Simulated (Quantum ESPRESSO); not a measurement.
**Strain and the band edges of WO3**

Aim: how do the band edges of WO3 move and split under small strains? The cell was relaxed beforehand at this level; its volume lies 0.8 % under that of the starting entry.

Main program and level: Quantum ESPRESSO 7.5; DFT PBEsol, scalar-relativistic, plane waves, PseudoDojo stringent norm-conserving pseudopotentials.

### 1. The structure

Symmetry: Pm-3m, No. 221, cubic system. The conventional cell has a = 3.796 Å, b = 3.796 Å, c = 3.796 Å, α = 90.00°, β = 90.00°, γ = 90.00°. W has 6 O at 1.90 Å nearest. O has 2 W at 1.90 Å nearest. Farther neighbours and most contacts between anions are not listed.

### 2. Ground state

The self-consistent density of the unstrained cell, on which its band runs build.

Contents of scf.in:

```
&CONTROL
  calculation = 'scf'
  prefix      = 'x'
  outdir      = './tmp'
  pseudo_dir  = './pseudo'
  tprnfor     = .true.
  tstress     = .true.
/
&SYSTEM
  ibrav       = 0
  nat         = 4
  ntyp        = 2
  ecutwfc     = 92.0
  occupations = 'fixed'
  nbnd        = 18
/
&ELECTRONS
  conv_thr         = 1.0d-12
  mixing_beta      = 0.7
  electron_maxstep = 100
/
ATOMIC_SPECIES
 W     183.8400  W.upf
 O      15.9990  O.upf
CELL_PARAMETERS angstrom
     3.796187789    0.000000000    0.000000000
     0.000000000    3.796187789    0.000000000
     0.000000000    0.000000000    3.796187789
ATOMIC_POSITIONS crystal
 W      0.000000000   0.000000000   0.000000000
 O      0.000000000   0.000000000   0.500000000
 O      0.000000000   0.500000000   0.000000000
 O      0.500000000   0.000000000   0.000000000
K_POINTS automatic
 8 8 8 0 0 0
```

Launch:

```bash
$ OMP_NUM_THREADS=1 mpirun -n 4 pw.x -nk 4 -in scf.in > scf.out
```

What it wrote:

```text
Program PWSCF v.7.5

     This program is part of the open-source Quantum ESPRESSO suite
     for quantum simulation of materials; please cite
         "P. Giannozzi et al., J. Phys.:Condens. Matter 21 395502 (2009);
         "P. Giannozzi et al., J. Phys.:Condens. Matter 29 465901 (2017);
         "P. Giannozzi et al., J. Chem. Phys. 152 154105 (2020);
     in publications or presentations arising from this work. More details at

     Message from routine setup:
[...]
Total force =     0.000000     Total SCF correction =     0.000000

     Computing stress (Cartesian axis) and pressure

          total   stress  (Ry/bohr**3)                   (kbar)     P=        0.00
   0.00000001   0.00000000   0.00000000            0.00        0.00        0.00
   0.00000000   0.00000001   0.00000000            0.00        0.00        0.00
   0.00000000   0.00000000   0.00000001            0.00        0.00        0.00

     Writing all to output data dir ./tmp/x.save/ :
     XML data file, charge density, pseudopotentials, collected wavefunctions

   JOB DONE.
[key lines of the parts left out:]
!    total energy              =    -250.82557484 Ry
convergence has been achieved in  25 iterations
```

Wall time 29 s (4 MPI ranks of Arm Neoverse V2, shared host); peak memory 0.1 GiB.

Numbers from this step:

```
free energy                  : -3412.6558 eV
energy per atom              : -853.1639 eV
volume per atom              : 13.68 Å³
pressure                     : 0 GPa
gap on the ground-state mesh : 0.5984 eV
```

At this level the gap is 0.60 eV on the k-mesh of the self-consistent run, which can miss the band edges.

### 3. Effective masses

The curvature is taken from levels at small steps around each extremum, in 13 directions and at two step lengths.

Contents of bands.in:

```
&CONTROL
  verbosity = 'high'
  calculation = 'bands'
  prefix      = 'x'
  outdir      = './tmp'
  pseudo_dir  = './pseudo'
/
&SYSTEM
  nbnd = 26
  ibrav       = 0
  nat         = 4
  ntyp        = 2
  ecutwfc     = 92.0
  occupations = 'fixed'
/
&ELECTRONS
  diago_full_acc = .true.
  diago_thr_init = 1.0d-9
  conv_thr         = 1.0d-12
  mixing_beta      = 0.7
  electron_maxstep = 100
/
ATOMIC_SPECIES
 W     183.8400  W.upf
 O      15.9990  O.upf
CELL_PARAMETERS angstrom
     3.796187789    0.000000000    0.000000000
     0.000000000    3.796187789    0.000000000
     0.000000000    0.000000000    3.796187789
ATOMIC_POSITIONS crystal
 W      0.000000000   0.000000000   0.000000000
 O      0.000000000   0.000000000   0.500000000
 O      0.000000000   0.500000000   0.000000000
 O      0.500000000   0.000000000   0.000000000
K_POINTS crystal
 106
   0.000000000  0.000000000  0.000000000 1
   0.004833456  0.000000000  0.000000000 1
   0.000000000  0.004833456  0.000000000 1
   0.000000000  0.000000000  0.004833456 1
   0.003417770  0.003417770  0.000000000 1
   0.003417770 -0.003417770  0.000000000 1
   0.003417770  0.000000000  0.003417770 1
   0.003417770  0.000000000 -0.003417770 1
      [... 98 more points cut here ...]
```

Launch:

```bash
$ OMP_NUM_THREADS=1 mpirun -n 4 pw.x -nk 4 -in bands.in > bands.out
```

What it wrote:

```text
[banner, memory and clock lines left out]
Program PWSCF v.7.5

     Atomic positions and unit cell read from directory:
     ./tmp/x.save/

     Message from routine setup:
     using ibrav=0 with symmetry is DISCOURAGED, use correct ibrav instead

     G-vector sticks info

     bravais-lattice index     =            0
     lattice parameter (alat)  =       7.1738  a.u.
     unit-cell volume          =     369.1813 (a.u.)^3
     number of atoms/cell      =            4
     number of atomic types    =            2
     number of electrons       =        32.00
[...]
k = 0.0048 0.0000 0.0000 (  5457 PWs)   bands (ev):

[...]
20.4537  22.8464

          k = 0.0000 0.0048 0.0000 (  5457 PWs)   bands (ev):

[...]
20.4537  22.8464

          k = 0.0000 0.0000 0.0048 (  5457 PWs)   bands (ev):

[...]
20.4537  22.8464

     [... levels at further points cut ...]
          k =-0.4721-0.5279-0.5279 (  5532 PWs)   bands (ev):

[...]
-1.1361  -0.5838   0.5895   0.5931   0.5931   6.0187   6.0187   6.0247
    11.5783  11.5874  11.5874  15.1796  18.6788  18.6788  19.6916  19.8366
    19.8366  21.1614

     XML data file, pseudopotentials, collected wavefunctions
```

Wall time 33 s (4 MPI ranks); peak memory 0.08 GiB; 2.2 min of CPU time.

Numbers from this step:

```
gap                             : 0.5984 eV
least direct gap at the extrema : 1.65 eV
```

Principal masses from central differences at 0.008 and 0.03 1/Å; none where several bands meet, where no mass tensor could be fitted or where the gap at the point is too small for a parabola; 0.04 and 0.08 1/Å away from Γ, extrapolated to zero step, since the plane-wave count jumps with k. Band extrema:

| band | point | k1 | k2 | k3 | valleys in the zone | degeneracy | E - E_VBM (eV) | direct gap there (eV) | m1 (m_e) | m2 (m_e) | m3 (m_e) | DOS mass of one valley (m_e) | conductivity mass (m_e) | non-parabolicity (1/eV) |
| --- | --- | --- | --- | --- | --- | --- | --- | --- | --- | --- | --- | --- | --- | --- |
| conduction | Γ | 0 | 0 | 0 | 1 | 3 | 0.5984 | 1.65 | - | - | - | - | - | - |
| valence | R | -0.5 | -0.5 | -0.5 | 1 | 3 | 0 | 5.582 | - | - | - | - | - | - |

The refined gap is 0.598 eV, within a few meV of the value on the ground-state mesh. The valence top is threefold here, which spin–orbit coupling would split.

### 4. Ground state of the strained cell: uniform, +1 %

Uniform scaling of the cell gives the volume potentials and the stiffness against it.

The cell differs from the one that the last finished run ended in (a 3.796 → 3.834 Å, b 3.796 → 3.834 Å, c 3.796 → 3.834 Å).

scf.in, as its differences from that of step 2:

```diff
@@ -17,3 +17,3 @@
 &ELECTRONS
-  conv_thr         = 1.0d-12
+  conv_thr         = 1.0d-10
   mixing_beta      = 0.7
@@ -25,5 +25,5 @@
 CELL_PARAMETERS angstrom
-     3.796187789    0.000000000    0.000000000
-     0.000000000    3.796187789    0.000000000
-     0.000000000    0.000000000    3.796187789
+     3.834149667    0.000000000    0.000000000
+     0.000000000    3.834149667    0.000000000
+     0.000000000    0.000000000    3.834149667
 ATOMIC_POSITIONS crystal
@@ -34,2 +34,2 @@
 K_POINTS automatic
- 8 8 8 0 0 0
+ 6 6 6 0 0 0
```

Launch:

```bash
$ OMP_NUM_THREADS=1 mpirun -n 4 pw.x -nk 4 -in scf.in > scf.out
```

What it wrote:

```text
[banner, memory and clock lines left out]
Program PWSCF v.7.5

     Message from routine setup:
     using ibrav=0 with symmetry is DISCOURAGED, use correct ibrav instead

     G-vector sticks info

     bravais-lattice index     =            0
     lattice parameter (alat)  =       7.2455  a.u.
     unit-cell volume          =     380.3678 (a.u.)^3
     number of atoms/cell      =            4
     number of atomic types    =            2
     number of electrons       =        32.00
[...]
atom    4 type  2   force =     0.00000000    0.00000000    0.00000000

     Total force =     0.000000     Total SCF correction =     0.000000

     Computing stress (Cartesian axis) and pressure

          total   stress  (Ry/bohr**3)                   (kbar)     P=      -69.11
  -0.00046981   0.00000000   0.00000000          -69.11        0.00        0.00
   0.00000000  -0.00046981   0.00000000            0.00      -69.11        0.00
   0.00000000   0.00000000  -0.00046981            0.00        0.00      -69.11

     XML data file, charge density, pseudopotentials, collected wavefunctions
[key lines of the parts left out:]
!    total energy              =    -250.82249421 Ry
convergence has been achieved in  14 iterations
```

Elapsed: 11 s, on 4 MPI ranks; peak memory 0.23 GiB.

The run ends at a pressure of -6.91 GPa.

### 5. Strained cell: uniform, +1 %

The levels at the band extrema in this cell.

Contents of bands.in:

```
&CONTROL
  verbosity = 'high'
  calculation = 'bands'
  prefix      = 'x'
  outdir      = './tmp'
  pseudo_dir  = './pseudo'
/
&SYSTEM
  nbnd = 25
  ibrav       = 0
  nat         = 4
  ntyp        = 2
  ecutwfc     = 92.0
  occupations = 'fixed'
/
&ELECTRONS
  diago_full_acc = .true.
  diago_thr_init = 1.0d-9
  conv_thr         = 1.0d-10
  mixing_beta      = 0.7
  electron_maxstep = 100
/
ATOMIC_SPECIES
 W     183.8400  W.upf
 O      15.9990  O.upf
CELL_PARAMETERS angstrom
     3.834149667    0.000000000    0.000000000
     0.000000000    3.834149667    0.000000000
     0.000000000    0.000000000    3.834149667
ATOMIC_POSITIONS crystal
 W      0.000000000   0.000000000   0.000000000
 O      0.000000000   0.000000000   0.500000000
 O      0.000000000   0.500000000   0.000000000
 O      0.500000000   0.000000000   0.000000000
K_POINTS crystal
 2
   0.000000000  0.000000000  0.000000000 1
   0.500000000  0.500000000  0.500000000 1
```

Launch:

```bash
$ OMP_NUM_THREADS=1 mpirun -n 4 pw.x -nk 4 -in bands.in > bands.out
```

What it wrote:

```text
[banner, memory and clock lines left out]
Program PWSCF v.7.5

     Atomic positions and unit cell read from directory:
     ./tmp/x.save/

     Message from routine setup:
     using ibrav=0 with symmetry is DISCOURAGED, use correct ibrav instead

     Message from routine divide_et_impera:
     suboptimal parallelization: some nodes have no k-points

     G-vector sticks info

     bravais-lattice index     =            0
     lattice parameter (alat)  =       7.2455  a.u.
     unit-cell volume          =     380.3678 (a.u.)^3
     number of atoms/cell      =            4
[...]
End of band structure calculation

          k = 0.0000 0.0000 0.0000 (  5695 PWs)   bands (ev):

   -69.2272 -33.3887 -33.3887 -33.3887 -12.5802 -11.7747 -11.7747   2.5386
     2.5386   2.5386   4.5086   4.5086   4.5086   4.6083   4.6083   4.6083
     6.1997   6.1997   6.1997  11.0144  11.0144  12.3700  19.5051  19.8759
    19.8759

          k = 0.5000 0.5000 0.5000 (  5616 PWs)   bands (ev):

   -69.2258 -33.4499 -33.4499 -33.4499 -10.5453 -10.5453 -10.5453  -1.3846
    -1.3846  -0.9343   0.3757   0.3757   0.3757   5.6479   5.6479   5.6479
    10.9738  10.9738  10.9738  14.8219  17.8120  17.8120  19.2028  19.2028
    19.2028

     XML data file, pseudopotentials, collected wavefunctions
```

Elapsed: 1.8 s, on 4 MPI ranks; peak memory 0.23 GiB; 6.8 s of CPU time.

From the highest filled level of the list; bands 1 to 16 are filled. Levels at the listed points:

| k1 | k2 | k3 | band 14 (eV) | band 15 (eV) | band 16 (eV) | band 17 (eV) | band 18 (eV) | band 19 (eV) |
| --- | --- | --- | --- | --- | --- | --- | --- | --- |
| 0 | 0 | 0 | -1.04 | -1.04 | -1.04 | 0.5519 | 0.5519 | 0.5519 |
| 0.5 | 0.5 | 0.5 | 0 | 0 | 0 | 5.326 | 5.326 | 5.326 |

### 6. Ground state of the strained cell: uniform, -1 %

The same strain reversed: the difference of the two runs gives the linear term.

The cell differs from the one that the last finished run ended in (a 3.834 → 3.758 Å, b 3.834 → 3.758 Å, c 3.834 → 3.758 Å).

scf.in, as its differences from that of step 4:

```diff
@@ -25,5 +25,5 @@
 CELL_PARAMETERS angstrom
-     3.834149667    0.000000000    0.000000000
-     0.000000000    3.834149667    0.000000000
-     0.000000000    0.000000000    3.834149667
+     3.758225911    0.000000000    0.000000000
+     0.000000000    3.758225911    0.000000000
+     0.000000000    0.000000000    3.758225911
 ATOMIC_POSITIONS crystal
```

Launch:

```bash
$ OMP_NUM_THREADS=1 mpirun -n 4 pw.x -nk 4 -in scf.in > scf.out
```

What it wrote:

```text
[banner, memory and clock lines left out]
Program PWSCF v.7.5

     Message from routine setup:
     using ibrav=0 with symmetry is DISCOURAGED, use correct ibrav instead

     G-vector sticks info

     bravais-lattice index     =            0
     lattice parameter (alat)  =       7.1020  a.u.
     unit-cell volume          =     358.2162 (a.u.)^3
     number of atoms/cell      =            4
     number of atomic types    =            2
     number of electrons       =        32.00
[...]
atom    4 type  2   force =     0.00000000    0.00000000    0.00000000

     Total force =     0.000000     Total SCF correction =     0.000000

     Computing stress (Cartesian axis) and pressure

          total   stress  (Ry/bohr**3)                   (kbar)     P=       79.85
   0.00054278   0.00000000   0.00000000           79.85        0.00        0.00
   0.00000000   0.00054278   0.00000000            0.00       79.85        0.00
   0.00000000   0.00000000   0.00054278            0.00        0.00       79.85

     XML data file, charge density, pseudopotentials, collected wavefunctions
[key lines of the parts left out:]
!    total energy              =    -250.82228273 Ry
convergence has been achieved in  14 iterations
```

Run time: 11 s. Hardware: 4 MPI ranks; peak memory 0.23 GiB.

The run ends at a pressure of 7.98 GPa.

### 7. Strained cell: uniform, -1 %

bands.in, as its differences from that of step 5:

```diff
@@ -26,5 +26,5 @@
 CELL_PARAMETERS angstrom
-     3.834149667    0.000000000    0.000000000
-     0.000000000    3.834149667    0.000000000
-     0.000000000    0.000000000    3.834149667
+     3.758225911    0.000000000    0.000000000
+     0.000000000    3.758225911    0.000000000
+     0.000000000    0.000000000    3.758225911
 ATOMIC_POSITIONS crystal
```

Launch:

```bash
$ OMP_NUM_THREADS=1 mpirun -n 4 pw.x -nk 4 -in bands.in > bands.out
```

What it wrote:

```text
[banner, memory and clock lines left out]
Program PWSCF v.7.5

     Atomic positions and unit cell read from directory:
     ./tmp/x.save/

     Message from routine setup:
     using ibrav=0 with symmetry is DISCOURAGED, use correct ibrav instead

     Message from routine divide_et_impera:
     suboptimal parallelization: some nodes have no k-points

     G-vector sticks info

     bravais-lattice index     =            0
     lattice parameter (alat)  =       7.1020  a.u.
     unit-cell volume          =     358.2162 (a.u.)^3
     number of atoms/cell      =            4
[...]
End of band structure calculation

          k = 0.0000 0.0000 0.0000 (  5377 PWs)   bands (ev):

   -68.1887 -32.4444 -32.4444 -32.4444 -12.0684 -11.2414 -11.2414   3.3059
     3.3059   3.3059   5.1967   5.1967   5.1967   5.3823   5.3823   5.3823
     7.0724   7.0724   7.0724  12.5110  12.5110  13.2839  20.8188  20.8188
    21.4479

          k = 0.5000 0.5000 0.5000 (  5400 PWs)   bands (ev):

   -68.1866 -32.5247 -32.5247 -32.5247  -9.7524  -9.7524  -9.7524  -0.9422
    -0.9422  -0.2842   0.7811   0.7811   0.7811   6.4420   6.4420   6.4420
    12.2801  12.2801  12.2801  15.4903  19.7031  19.7031  20.4781  20.4781
    20.4781

     XML data file, pseudopotentials, collected wavefunctions
```

It took 1.8 s on 4 MPI ranks; peak memory 0.23 GiB.

From the highest filled level of the list; bands 1 to 16 are filled. Levels at the listed points:

| k1 | k2 | k3 | band 14 (eV) | band 15 (eV) | band 16 (eV) | band 17 (eV) | band 18 (eV) | band 19 (eV) |
| --- | --- | --- | --- | --- | --- | --- | --- | --- |
| 0 | 0 | 0 | -1.06 | -1.06 | -1.06 | 0.6304 | 0.6304 | 0.6304 |
| 0.5 | 0.5 | 0.5 | 0 | 0 | 0 | 5.838 | 5.838 | 5.838 |

### 8. Ground state of the strained cell: along z, +1 %

A stretch along z lowers the symmetry: it can split degenerate edges and shift valleys on the z axis against those on x and y.

The cell differs from the one that the last finished run ended in (a 3.758 → 3.796 Å, b 3.758 → 3.796 Å, c 3.758 → 3.834 Å).

scf.in, as its differences from that of step 6:

```diff
@@ -25,5 +25,5 @@
 CELL_PARAMETERS angstrom
-     3.758225911    0.000000000    0.000000000
-     0.000000000    3.758225911    0.000000000
-     0.000000000    0.000000000    3.758225911
+     3.796187789    0.000000000    0.000000000
+     0.000000000    3.796187789    0.000000000
+     0.000000000    0.000000000    3.834149667
 ATOMIC_POSITIONS crystal
```

Launch:

```bash
$ OMP_NUM_THREADS=1 mpirun -n 4 pw.x -nk 4 -in scf.in > scf.out
```

What it wrote:

```text
[banner, memory and clock lines left out]
Program PWSCF v.7.5

     Message from routine setup:
     using ibrav=0 with symmetry is DISCOURAGED, use correct ibrav instead

     G-vector sticks info

     bravais-lattice index     =            0
     lattice parameter (alat)  =       7.1738  a.u.
     unit-cell volume          =     372.8731 (a.u.)^3
     number of atoms/cell      =            4
     number of atomic types    =            2
     number of electrons       =        32.00
[...]
atom    4 type  2   force =     0.00000000    0.00000000    0.00000000

     Total force =     0.000000     Total SCF correction =     0.000000

     Computing stress (Cartesian axis) and pressure

          total   stress  (Ry/bohr**3)                   (kbar)     P=      -23.59
  -0.00003043   0.00000000   0.00000000           -4.48        0.00        0.00
   0.00000000  -0.00003043   0.00000000            0.00       -4.48        0.00
   0.00000000   0.00000000  -0.00042031            0.00        0.00      -61.83

     XML data file, charge density, pseudopotentials, collected wavefunctions
[key lines of the parts left out:]
!    total energy              =    -250.82440003 Ry
convergence has been achieved in  16 iterations
```

Elapsed: 24 s, on 4 MPI ranks; peak memory 0.23 GiB.

The run ends at a pressure of -2.36 GPa.

### 9. Strained cell: along z, +1 %

bands.in, as its differences from that of step 7:

```diff
@@ -26,5 +26,5 @@
 CELL_PARAMETERS angstrom
-     3.758225911    0.000000000    0.000000000
-     0.000000000    3.758225911    0.000000000
-     0.000000000    0.000000000    3.758225911
+     3.796187789    0.000000000    0.000000000
+     0.000000000    3.796187789    0.000000000
+     0.000000000    0.000000000    3.834149667
 ATOMIC_POSITIONS crystal
```

Launch:

```bash
$ OMP_NUM_THREADS=1 mpirun -n 4 pw.x -nk 4 -in bands.in > bands.out
```

What it wrote:

```text
[banner, memory and clock lines left out]
Program PWSCF v.7.5

     Atomic positions and unit cell read from directory:
     ./tmp/x.save/

     Message from routine setup:
     using ibrav=0 with symmetry is DISCOURAGED, use correct ibrav instead

     Message from routine divide_et_impera:
     suboptimal parallelization: some nodes have no k-points

     G-vector sticks info

     bravais-lattice index     =            0
     lattice parameter (alat)  =       7.1738  a.u.
     unit-cell volume          =     372.8731 (a.u.)^3
     number of atoms/cell      =            4
[...]
End of band structure calculation

          k = 0.0000 0.0000 0.0000 (  5523 PWs)   bands (ev):

   -68.8892 -33.0913 -33.0913 -33.0590 -12.4251 -11.6680 -11.5252   2.7525
     2.8030   2.8030   4.6830   4.7416   4.7416   4.8529   4.8778   4.8778
     6.4766   6.4877   6.4877  11.4065  11.5866  12.6776  20.1210  20.1810
    20.2017

          k = 0.5000 0.5000 0.4950 (  5568 PWs)   bands (ev):

   -68.8876 -33.1619 -33.1619 -33.1194 -10.3179 -10.3179 -10.2329  -1.3262
    -1.1781  -0.7054   0.4201   0.5491   0.5491   5.8811   5.9189   5.9189
    11.3723  11.3723  11.4544  15.0407  18.2729  18.5748  19.5928  19.5928
    19.6705

     XML data file, pseudopotentials, collected wavefunctions
```

The job ended after 1.8 s (4 MPI ranks; peak memory 0.23 GiB; 6.8 s of CPU time).

From the highest filled level of the list; bands 1 to 16 are filled. Levels at the listed points:

| k1 | k2 | k3 | band 14 (eV) | band 15 (eV) | band 16 (eV) | band 17 (eV) | band 18 (eV) | band 19 (eV) |
| --- | --- | --- | --- | --- | --- | --- | --- | --- |
| 0 | 0 | 0 | -1.066 | -1.041 | -1.041 | 0.5577 | 0.5688 | 0.5688 |
| 0.5 | 0.5 | 0.5 | -0.0378 | 0 | 0 | 5.453 | 5.453 | 5.535 |

(Part 1 of 2 ends here.)

[Launcher and loader lines and one remark on files are left out of these logs.]

[Logs are printed without paths, hosts, clocks, repeated set-up lines and the standing remarks that a program may print on its own settings, such as how far it seeks lower states.]

[Hosts, paths, dates, database ids (printed as entryN), source tags and the programs' standing remarks are cut or masked in the printed files.]
